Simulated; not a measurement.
## BaSnF6 (R-3):Zr_Sn, thermodynamic levels from a 64-atom cell

Charge states of Zr_Sn in BaSnF6 (R-3), set against the band edges. Model: a cell of 64 host atoms with 1 Sn taken out and 1 Zr put in.

Main program and level: unnamed code; place-levels on PBEsol runs: charge-transition levels and formation energies with image-charge correction and potential alignment at the atomic sites.

## (1) Starting point

The cell holds 64 atoms: 8 Ba, 7 Sn, 48 F and 1 Zr. Its edges and angles: a = 9.874 Å, b = 9.874 Å, c = 9.874 Å, α = 97.5°, β = 97.5°, γ = 97.5°. It derives from BaSnF6 (space group R-3). Nearest the centre at fractional (0.750, 0.750, 0.750): Zr58 at 0.00 Å, F60 at 1.98 Å, F63 at 1.98 Å, F62 at 1.98 Å, F64 at 1.98 Å, F61 at 1.98 Å, F59 at 1.98 Å, F43 at 3.65 Å.

Known beforehand: the electronic dielectric constant, (2.44, 2.44, 2.55), and the static one, (10.54, 10.54, 10.08), computed on the host (DFPT, PBEsol).

The cell's shortest repeat is 9.9 Å.

## (2) Charge states

A transition level is the Fermi level at which two charge states cost the same, so each charge needs its own total energy, at its own relaxed structure.

Each atom starts 0.05 Å or so off its site in a random direction: a symmetric start keeps its symmetry, and would miss off-centre moves and Jahn–Teller distortions. Forces are taken at the zone centre alone. The cell holds 1 electron more than the neutral one, with a uniform background that keeps it neutral on the whole. The electron count is odd, so at least one spin is unpaired; this run locks the moment at 1 μB.

One of the inputs; charge, spin and start change from state to state.

qm1_M1.relax/input.yaml reads:

```yaml
crystal:
  lattice:
    - [7.42103056, 4.28453396, 4.90544126]
    - [-7.42103056, 4.28453396, 4.90544126]
    - [0.0, -8.56906802, 4.90544117]
  atoms:
    - { symbol: Ba, position: [0.0, 0.0, 0.0] }
    - { symbol: Sn, position: [0.25, 0.25, 0.25] }
[... 24 atom lines left out ...]
    - { symbol: F, position: [0.12931009, 0.58510927, 0.78427489] }
[... 1 atom line left out ...]
    - { symbol: F, position: [0.41489073, 0.71572511, 0.87068991] }
[... 1 atom line left out ...]
    - { symbol: F, position: [0.37068991, 0.91489073, 0.71572511] }
    - { symbol: F, position: [0.08510927, 0.78427489, 0.62931009] }
[... 10 atom lines left out ...]
    - { symbol: F, position: [0.62931009, 0.08510927, 0.78427489] }
    - { symbol: F, position: [0.78427489, 0.12931009, 0.58510927] }
[... 2 atom lines left out ...]
    - { symbol: F, position: [0.87068991, 0.41489073, 0.71572511] }
[... 4 atom lines left out ...]
    - { symbol: F, position: [0.78427489, 0.62931009, 0.08510927] }
    - { symbol: F, position: [0.91489073, 0.71572511, 0.37068991] }
    - { symbol: F, position: [0.71572511, 0.87068991, 0.41489073] }
[... 1 atom line left out ...]
    - { symbol: F, position: [0.58510927, 0.78427489, 0.12931009] }
    - { symbol: Ba, position: [0.5, 0.5, 0.5] }
    - { symbol: Zr, position: [0.75, 0.75, 0.75] }
    - { symbol: F, position: [0.62931009, 0.58510927, 0.78427489] }
    - { symbol: F, position: [0.78427489, 0.62931009, 0.58510927] }
    - { symbol: F, position: [0.91489073, 0.71572511, 0.87068991] }
    - { symbol: F, position: [0.71572511, 0.87068991, 0.91489073] }
    - { symbol: F, position: [0.87068991, 0.91489073, 0.71572511] }
    - { symbol: F, position: [0.58510927, 0.78427489, 0.62931009] }
  host:
    repeats: [2, 2, 2]
    atoms:
      - { symbol: Ba, position: [0.0, 0.0, 0.0] }
      - { symbol: Sn, position: [0.5, 0.5, 0.5] }
      # ... 6 more atoms of the perfect host
total_charge: -1
basis:
  ecutwfc: 420
  xc_grid: 2
hamiltonian:
  xc: pbesol
kpoints:
  mp_grid: { grid: [1, 1, 1] }
magnetization:
  spin_polarized: true
  initial_magnetization: 1
  spin_locking: { lock_magnetization: hard }
scf:
  occupations: { method: fixed }
  max_iter: 60
output:
  forces: true
  charged_corrections:
    epsilon: [2.44, 2.44, 2.55]
    static_epsilon: [10.54, 10.54, 10.08]
    defect_position: [0.75, 0.75, 0.75]
relax:
  f_tol: 0.02
  max_steps: 80
  random_displacement: { amplitude: 0.05, seed: 7525 }
checkpoint:
  write: "../qm1_M1.relax.run"
  compress: false
  write_wavefunctions: true
  write_every: 100000
```

Run with:

```console
> dft run input.yaml --threads 4 --pin off --max-ram 6594MiB --backend cpu --events-out ev --progress --plain --runs-dir out
```

The run of this state that the levels use, under PBEsol:

qm1_M1.point/input.yaml reads:

```yaml
crystal:
  checkpoint: "../qm1_M1.relax.run"
  host: checkpoint
total_charge: -1
basis:
  ecutwfc: 420
  xc_grid: 2
hamiltonian:
  xc: pbesol
kpoints:
  mp_grid: { grid: [1, 1, 1] }
magnetization:
  spin_polarized: true
  initial_magnetization: 1
  spin_locking: { lock_magnetization: hard }
scf:
  occupations: { method: fixed }
  max_iter: 60
output:
  forces: true
  eigenvalues: true
  charged_corrections:
    epsilon: [2.44, 2.44, 2.55]
    static_epsilon: [10.54, 10.54, 10.08]
    defect_position: [0.75, 0.75, 0.75]
  eigenstates: { localisation: true }
  populations: true
  efg: {}
  band_densities: [{ bands: [v1, v1] }, { bands: [c1, c1] }]
  write_density: true
  write_potential: true
  volumetric_format: npy
  elf: true
checkpoint:
  read: "../qm1_M1.relax.run"
  write: "../qm1_M1.point.run"
  compress: false
  write_wavefunctions: false
  write_every: 100000
```

Relaxations under PBEsol at the zone centre alone; times on 4 threads of AMD EPYC 9R45, shared host:

| charge | moment (μB) | occupations | outcome | steps | largest displacement against the far atoms (Å) | time |
| --- | --- | --- | --- | --- | --- | --- |
| −1 | 1 | fixed | converged | 5 | 0.03 | 26 s |
| 0 | 0 | fixed | converged | 5 | 0.03 | 13 s |
| +1 | 1 | fixed | converged | 5 | 0.08 | 38 s |

Single points under PBEsol at the zone centre alone; times on 4 threads of AMD EPYC 9R45, shared host:

| charge | moment (μB) | occupations | outcome | time |
| --- | --- | --- | --- | --- |
| −1 | 1 | fixed | converged | 9.7 s |
| 0 | 0 | fixed | converged | 2.9 s |
| +1 | 1 | fixed | converged | 9.4 s |

Distances (Å) from Zr58 to the nearest atoms after relaxation with PBEsol:

| charge | moment (μB) | 1. | 2. | 3. | 4. | 5. | 6. |
| --- | --- | --- | --- | --- | --- | --- | --- |
| −1 | 1 | F 2.01 | F 2.01 | F 2.01 | F 2.01 | F 2.01 | F 2.01 |
| 0 | 0 | F 2.01 | F 2.01 | F 2.01 | F 2.01 | F 2.01 | F 2.01 |
| +1 | 1 | F 2.01 | F 2.01 | F 2.01 | F 2.01 | F 2.01 | F 2.01 |

## (3) place-levels, PBEsol

A charged cell interacts with its images and the background, and its potential has another zero than the host's. place-levels removes the first by a point-charge model, screened by the static dielectric constant since the ions have relaxed around the charge, and the second by comparing potentials at atoms far from the defect.

The host is a run of the defect-free crystal in the same cutoffs, grids and k-points, so that basis and sampling errors cancel in part in the differences. The host is run in a cell of 8 atoms on a matching mesh. Its band edges are searched through the zone by a band path, so the gap is smaller than, or equal to, that on the mesh. Chemical potentials are energies per atom of Sn (alpha-Sn (diamond)) and Zr (hcp), run with the same functional and cutoff.

levels.point.yaml reads:

```yaml
host:
  run: host.point.run
states: [qm1_M1.point.run, q0.point.run, qp1_M1.point.run]
geometry_from:
  qm1_M1.point.run: qm1_M1.relax.run
  q0.point.run: q0.relax.run
  qp1_M1.point.run: qp1_M1.relax.run
  host.point.run: host.relax.run
chemical_potentials:
  Sn:
    energy: -5949.752393
    dataset: "<sha256 of the dataset>"
  Zr:
    energy: -4128.634896
    dataset: "<sha256 of the dataset>"
```

Run with:

```console
> dft place-levels levels.point.yaml -- --threads 4 --pin off --max-ram 6594MiB
```

Numbers of over 12 decimals in the logs are rounded to 6 here.

Output:

```text
[... repeated set-up lines and file paths are left out, and long positions are rounded to six places ...]
(+1/0) 0.019 eV beneath the valence edge (-0.033 eV without the band-filling correction), in the valence band
(0/-1) 5.350 eV above the valence edge, in the conduction band
formation energy of charge +1: -5.880 eV with the Fermi level at the valence edge
formation energy of charge 0: -5.899 eV with the Fermi level at the valence edge
formation energy of charge -1: -0.550 eV with the Fermi level at the valence edge
  edges by pbesol, gap 5.247 eV; the host is sampled to repeats of 9.87 Å
  the defect's cells are sampled to repeats of 9.87 Å, like sampling
  charge +1: -131171.8542 eV with its correction of +0.077 eV, at epsilon [10.54, 10.54, 10.08], aligned at sites: -0.1247 eV, mean over 25 atomic sites at or beyond 4.94 Å from the defect at [0.7500, 0.7500, 0.7500], with +0.000000 for the charge's moments [...]
  charge 0: +0.000 eV for its dipole among its images, +0.000 omitted
  charge -1: -131159.9272 eV with its correction of +0.066 eV, at epsilon [10.54, 10.54, 10.08], aligned at sites: +0.1352 eV, mean over 25 atomic sites at or beyond 4.94 Å from the defect at [0.7500, 0.7500, 0.7500], with +0.011542 for the charge's moments [...]
  of states[2] (qp1_M1.point.run): how wide its charge is, is not read beside other atoms or cores, and a band state would take no correction. [...]
  of states[1] (q0.point.run): its only k-point is the zone centre, where a defect's energies can be off by tenths of an eV or more: see "From the zone centre to a mesh" in the quickstart
  of states[0] (qm1_M1.point.run): how wide its charge is, is not read beside other atoms or cores, and a band state would take no correction. [...]
```

Run time: 0.13 s. Hardware: 4 threads of AMD EPYC 9R45, shared host.

Under PBEsol the gap is 5.25 eV, (+1/0) -0.02 (outside the gap) (with band filling), (0/−1) 5.35 (outside the gap) eV.

Levels between the charges placed, in eV above the valence top:

|  | gap (eV) | (+1/0) | (0/−1) |
| --- | --- | --- | --- |
| PBEsol | 5.25 | -0.02 | 5.35 |

Corrections by state:

| charge | moment (μB) | image terms and alignment (eV) | band filling (eV) | ε used | over the lowest of its charge, as the program ranks them, band filling apart (eV) |
| --- | --- | --- | --- | --- | --- |
| +1 | 1.0 | 0.077 | -0.014 | principal values (10.08, 10.54, 10.54) | 0.000 |
| 0 | 0.0 | 0.000 | - | - | 0.000 |
| −1 | 1.0 | 0.066 | - | principal values (10.08, 10.54, 10.54) | 0.000 |

From the program's caveats on the states, each cut to its opening words:

- charge +1 (1 μB), −1 (1 μB): how wide its charge is, is not read beside other atoms or cores, and a band state would take no correction
- charge +1 (1 μB), 0, −1 (1 μB): its only k-point is the zone centre, where a defect's energies can be off by tenths of an eV or more
- charge +1 (1 μB): a band-filling correction moves a carrier to the host's band edge, which changes its energy by -0.014 eV
- charge +1 (1 μB): its displacements don't fall off away from the defect: farther atoms stand 0.065 Å off the host's places
- charge +1 (1 μB), −1 (1 μB): flagged: stability check not made
- charge −1 (1 μB): its sublattices stand up to 0.0298 Å off the host's, which by the two runs' forces adds about +0.01 eV to its energy against the host's, and moves the band [...]
- charge −1 (1 μB): its displacements don't fall off away from the defect: farther atoms stand 0.028 Å off the host's places

Formation energies (eV), elemental references (Δμ(Sn) = 0.00 eV, Δμ(Zr) = 0.00 eV):

| charge | Fermi level at the valence top | at the conduction bottom |
| --- | --- | --- |
| +1 | -5.88 | -0.63 |
| 0 | -5.90 | -5.90 |
| −1 | -0.55 | -5.80 |

## (4) Levels against the band edges, LDA

LDA on the same structure is run to see how far the result rests on the functional, though not on the errors that semilocal functionals share.

qm1_M1.lda/input.yaml, as its differences from qm1_M1.point/input.yaml of step 2:

```diff
@@ -8,3 +8,3 @@
 hamiltonian:
-  xc: pbesol
+  xc: lda
 kpoints:
@@ -16,3 +16,3 @@
 scf:
-  occupations: { method: fixed }
+  occupations: { method: fermi_dirac, width: 0.01 }
   max_iter: 60
@@ -34,4 +34,3 @@
 checkpoint:
-  read: "../qm1_M1.relax.run"
-  write: "../qm1_M1.point.run"
+  write: "../qm1_M1.lda.run"
   compress: false
```

Run time: 18 s. Hardware: 4 threads; peak memory 2.1 GiB; 65 s of CPU time.

levels.lda.yaml reads:

```yaml
host:
  run: host.lda.run
states: [qm1_M1.lda.run, q0.lda.run, qp1_M1.lda.run]
geometry_from:
  qm1_M1.lda.run: qm1_M1.relax.run
  q0.lda.run: q0.relax.run
  qp1_M1.lda.run: qp1_M1.relax.run
  host.lda.run: host.relax.run
chemical_potentials:
  Sn:
    energy: -5879.513443
    dataset: "<sha256 of the dataset>"
  Zr:
    energy: -4077.462839
    dataset: "<sha256 of the dataset>"
```

Run with:

```console
> dft place-levels levels.lda.yaml -- --threads 4 --pin off --max-ram 6594MiB
```

Output:

```text
(+1/0) 0.058 eV above the valence edge, 5.048 eV under the conduction edge
(0/-1) 5.345 eV above the valence edge (+5.353 eV without the band-filling correction), in the conduction band
formation energy of charge +1: -6.118 eV with the Fermi level at the valence edge
formation energy of charge 0: -6.060 eV with the Fermi level at the valence edge
formation energy of charge -1: -0.715 eV with the Fermi level at the valence edge
  edges by lda, gap 5.106 eV; the host is sampled to repeats of 9.87 Å
[... the lines on each state left out ...]
```

It took 0.16 s on 4 threads.

Under LDA the gap is 5.11 eV, (+1/0) 0.06, (0/−1) 5.34 (outside the gap) (with band filling) eV; the stage before (PBEsol) gave a gap of 5.25 eV and levels within 0.08 eV of these.

## (5) Cost and result

Levels between neighbouring charges, in eV above each run's own valence top:

|  | gap (eV) | (+1/0) | (0/−1) | CPU time a state at this stage (restarts are quicker than cold starts) |
| --- | --- | --- | --- | --- |
| PBEsol, zone centre alone | 5.25 | -0.02 | 5.35 | 26 s |
| LDA on PBEsol structures, zone centre alone | 5.11 | 0.06 | 5.34 | 51 s |

## (6) Summary of results

```json
{
 "gap of the host": "5.25 eV (PBEsol)",
 "level (plus 1/0)": "0.02 eV below the valence top (-0.03 eV above the valence top without the band-filling term)",
 "level (0/minus 1)": "5.35 eV above the valence top, past the conduction bottom",
 "lowest of the charges placed, just above the valence top (0.02 eV)": "0",
 "lowest of the charges placed, just below the conduction bottom (0.02 eV)": "0",
 "lowest formation energy at mid-gap of the charges run, elemental references": "-5.90 eV"
}
```

Of the charges placed (−1, 0 and +1), 0 is the lowest from 0.02 eV above the valence top to 0.02 eV below the conduction bottom, a gap of 5.25 eV. (0/−1) lies 0.10 eV from a band edge, less than the doubt on such levels. States placed: +1 at 1 μB; 0 at 0 μB; −1 at 1 μB. Other spin states or structures, where not listed, weren't placed. The program finds carriers beyond a band edge of the host and adds a band-filling term at charge +1 (-0.01 eV); steps to such a charge show no bound level, and a defect level inside a band would be read the same way. Zr is taken at its element; compounds, which aren't counted here, bound the chemical potentials and would shift these formation energies. The lowest formation energy (elemental references) is negative across the gap, so the defect would form by itself: these chemical potentials lie beyond what competing compounds allow, or the host is unstable against it. Keep in mind: sampling at the zone centre alone can move energies of charged and open-shell states by tenths of an eV or more in cells of this size; PBEsol makes the gap too small and tends to spread out bound carriers; where a gas molecule sets a chemical potential or the host's formation energy, its binding is uncorrected; spin–orbit coupling, which can matter with heavy atoms, is left out.

[Logs are printed without paths, hosts, clocks, repeated set-up lines and the standing remarks that a program may print on its own settings, such as how far it seeks lower states.]

[Hosts, paths, dates, database ids (printed as entryN), source tags and the programs' standing remarks are cut or masked in the printed files.]

[Where a table of states has a column of steps, it counts the stored structures, which are thinned; the runs took as many ionic steps or more.]

[A defect's name tells the site on which it was built; relaxed atoms can leave that site.]

[For some hosts the program warned that the k-mesh of the response run may be too coarse for force constants and the static dielectric constant; such warnings are not shown here.]
